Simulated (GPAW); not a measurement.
# F K edges of 7 compounds: what sets the onset?

Does the rising F K edge follow the band gap or the bond length? All spectra come from one set-up (GPAW, LDA (with +U on some cations), full core hole (charged cell), supercells with 5.6 to 7.6 Å between holes, Gaussian full width 0.9 eV up to 4 eV, rising linearly to 3.5 eV at 25 eV).

## (1) The compounds, by rising edge

| crystal | nearest neighbours | gap on the mesh (eV) | own zero (eV) | rising edge (eV) | area from −2 to 6 eV about the zero | first maximum above the zero (eV) |
| --- | --- | --- | --- | --- | --- | --- |
| Ba2NF (R-3m) | 6 Ba at 2.95 Å | 0.99 | 679.5 | 680.1 | 7.2 | 1.9 |
| ScF3 (Pm-3m) | 2 Sc at 2.01 Å | 6.20 | 680.4 | 680.3 | 6.1 | 0.5 |
| BaF2 (P6_3/mmc) | 3 Ba at 2.57 Å and 2 Ba at 3.11 Å | 5.65 | 680.5 | 680.8 | 7.5 | 1.0 |
| KPF6 (R-3) | 1 P at 1.62 Å | 7.28 | 682.3 | 681.9 | 9.7 | 0.2 |
| KCrF3 (I4/mcm) | 1 Cr at 1.99 Å and 1 Cr at 2.29 Å | 3.02 | 679.9 | 682.0 | 7.7 | 3.1 |
| NaMgF3 (Pm-3m) | 2 Mg at 1.98 Å | 5.62 | 680.0 | 682.9 | 5.0 | 5.0 |
| Rb2SiF6 (Fm-3m) | 1 Si at 1.70 Å | 7.11 | 681.7 | 683.6 | 8.1 | 3.2 |

The rising edge is where the scaled intensity first reaches 0.6 (total-energy differences plus the lowest empty eigenvalue of the charged cell, less 9.9 eV, the free-atom term for the hole's spin; none where the hole was spin-polarised). Curves have a mean of 1 over their first 20 eV. LDA lowers all energies by about 5 eV against PBE.

The spectra, energy from 679.5 eV:

```tsv
E (eV)	Ba2NF	ScF3	BaF2	KPF6	KCrF3	NaMgF3	Rb2SiF6
-2.0	0.00	0.00	0.00	0.00	0.00	0.00	0.00
-0.5	0.02	0.00	0.00	0.00	0.00	0.00	0.00
1.0	1.25	1.02	0.11	0.00	0.25	0.03	0.00
2.5	1.53	0.68	1.49	0.94	0.70	0.24	0.05
4.0	1.12	1.19	1.89	0.28	2.02	1.07	0.56
5.5	1.22	0.99	1.07	0.59	1.86	1.71	2.54
7.0	1.02	0.67	0.39	2.10	1.14	1.79	1.92
8.5	0.47	1.15	0.66	1.94	1.22	2.32	1.45
10.0	0.29	1.59	1.14	1.43	0.93	1.38	1.40
11.5	0.49	1.62	1.45	1.28	0.51	0.98	1.11
13.0	1.20	0.92	0.88	1.07	0.36	0.37	0.67
14.5	2.09	0.55	0.64	0.44	0.62	0.30	0.50
16.0	1.42	0.59	0.55	0.31	1.13	0.57	0.57
17.5	0.73	0.77	0.79	0.39	1.28	0.97	0.74
19.0	0.54	0.96	1.01	0.55	0.82	1.08	0.76
20.5	0.50	1.11	1.05	0.74	0.61	0.87	0.72
22.0	0.54	0.85	1.03	0.84	0.82	0.72	0.70
23.5	0.82	0.51	0.95	0.93	1.09	0.76	0.80
25.0	1.12	0.52	0.86	1.11	1.24	0.86	0.97
26.5	1.23	0.80	0.88	1.06	1.22	0.87	1.05
28.0	1.26	1.13	1.04	0.80	1.17	0.90	0.92
29.5	1.24	1.39	1.15	0.65	1.21	1.10	0.72
```

## (2) Reading

The rising edge spans 3.5 eV, from Ba2NF (R-3m) to Rb2SiF6 (Fm-3m). Its correlation with the gap is moderate (r = +0.50, slope +0.29 eV per eV), and that with the nearest distance moderate (r = -0.71). The zeros themselves follow the gap with a slope of +0.37 (r = +0.81). The curves also reach 0.6 at different heights above their zeros (-0.4 to 2.9 eV), depending on how much absorber p character the lowest empty bands hold. Gap and distance are themselves correlated here (r = -0.76), so the two can't be told apart. Predicting each rising edge from a line through the other rows misses by 1.3 eV on average, against 1.3 eV for the others' mean, so the gap is little or no better a guide than the mean. Farthest from the straight line in the gap is ScF3 (Pm-3m) (-1.7 eV). With 7 compounds this is a sample, not a law.

The hole lies in one spin channel, while the script sums the empty states of both and takes the lower zero; where the two channels are split, this blurs and shifts the curve. The spins start antiferromagnetically in a simple order, which needn't be the measured one; gap and edge can depend on it. Lifetime broadening is put in by hand, and intensities beyond about 20 eV depend on it. Meshes are coarse enough for small ripples in Ba2NF (R-3m), ScF3 (Pm-3m), BaF2 (P6_3/mmc), KPF6 (R-3), KCrF3 (I4/mcm), NaMgF3 (Pm-3m) and Rb2SiF6 (Fm-3m). Some cells keep the holes under 6.5 Å apart, so shapes are probably not fully converged. BaF2 (P6_3/mmc) and KCrF3 (I4/mcm) have several inequivalent sites of the absorber; only the listed one is shown, while a measurement adds them all. The structures are entries of the Crystallography Open Database and the Materials Project (computed), used as given.

Measured cost of this study's runs, whether or not they are used above (GPAW, cutoff 500 eV), on shared hosts:

| run | level | formula | atoms | k-mesh | spectrum's k-mesh | empty bands | core hole | hardware | runs | wall time |
| --- | --- | --- | --- | --- | --- | --- | --- | --- | --- | --- |
| SCF | LDA | KPF6 | 8 to 24 | 3×3×3 to 6×6×6 | – | – | – | 4 MPI ranks of Arm Neoverse V2 | 2 | 40 to 97 s each |
| core-level spectrum | LDA | KPF6 | 24 | 3×3×3 | 3×4×4 | 185 | FCH | 4 MPI ranks of Arm Neoverse V2 | 1 | 10 min |
| SCF | LDA | Rb2SiF6 | 9 | 3×3×3 to 5×5×5 | – | – | – | 2 MPI ranks of Arm Neoverse V2 | 3 | 8.8 to 21 s each |
| core-level spectrum | LDA | Rb2SiF6 | 9 | 4×4×4 | 5×5×5 | 90 | FCH | 2 MPI ranks of Arm Neoverse V2 | 1 | 86 s |
| SCF | LDA | Ba2NF | 4 to 12 | 2×2×2 to 7×7×7 | – | – | – | 4 MPI ranks of Intel Xeon Platinum 8375C at 2.90GHz (Ice Lake) | 2 | 28 to 77 s each |
| core-level spectrum | LDA | Ba2NF | 12 | 2×2×2 | 3×3×3 | 169 | FCH | 4 MPI ranks of Intel Xeon Platinum 8375C at 2.90GHz (Ice Lake) | 1 | 1.8 min |
| SCF | LDA | NaMgF3 | 5 to 10 | 5×5×5 to 6×6×6 | – | – | – | 4 MPI ranks of Intel Xeon Platinum 8488C (Sapphire Rapids) | 2 | 7.7 to 20 s each |
| core-level spectrum | LDA | NaMgF3 | 10 | 5×5×5 | 6×6×6 | 76 | FCH | 4 MPI ranks of Intel Xeon Platinum 8488C (Sapphire Rapids) | 1 | 63 s |
| SCF | LDA | ScF3 | 4 to 16 | 3×3×3 to 6×6×6 | – | – | – | 4 MPI ranks of Arm Neoverse V1 | 2 | 11 to 39 s each |
| core-level spectrum | LDA | ScF3 | 16 | 3×3×3 | 4×4×4 | 176 | FCH | 4 MPI ranks of Arm Neoverse V1 | 1 | 4 min |
| SCF | LDA+U, spin-polarised | KCrF3 | 10 | 3×3×3 | – | – | – | 4 MPI ranks of Intel Xeon Platinum 8488C (Sapphire Rapids) | 2 | 34 to 36 s each |
| core-level spectrum | LDA+U, spin-polarised | KCrF3 | 10 | 3×3×3 | 4×4×4 | 100 | FCH | 4 MPI ranks of Intel Xeon Platinum 8488C (Sapphire Rapids) | 1 | 1.9 min |
| SCF | LDA | BaF2 | 6 to 18 | 3×3×3 to 7×7×4 | – | – | – | 4 MPI ranks of Arm Neoverse N1 | 2 | 91 s to 2.8 min each |
| core-level spectrum | LDA | BaF2 | 18 | 3×3×3 | 4×4×4 | 193 | FCH | 4 MPI ranks of Arm Neoverse N1 | 1 | 26 min |

[Logs are printed without paths, hosts, clocks, repeated set-up lines and the standing remarks that a program may print on its own settings, such as how far it seeks lower states.]

[Hosts, paths, dates, database ids (printed as entryN), source tags and the programs' standing remarks are cut or masked in the printed files.]
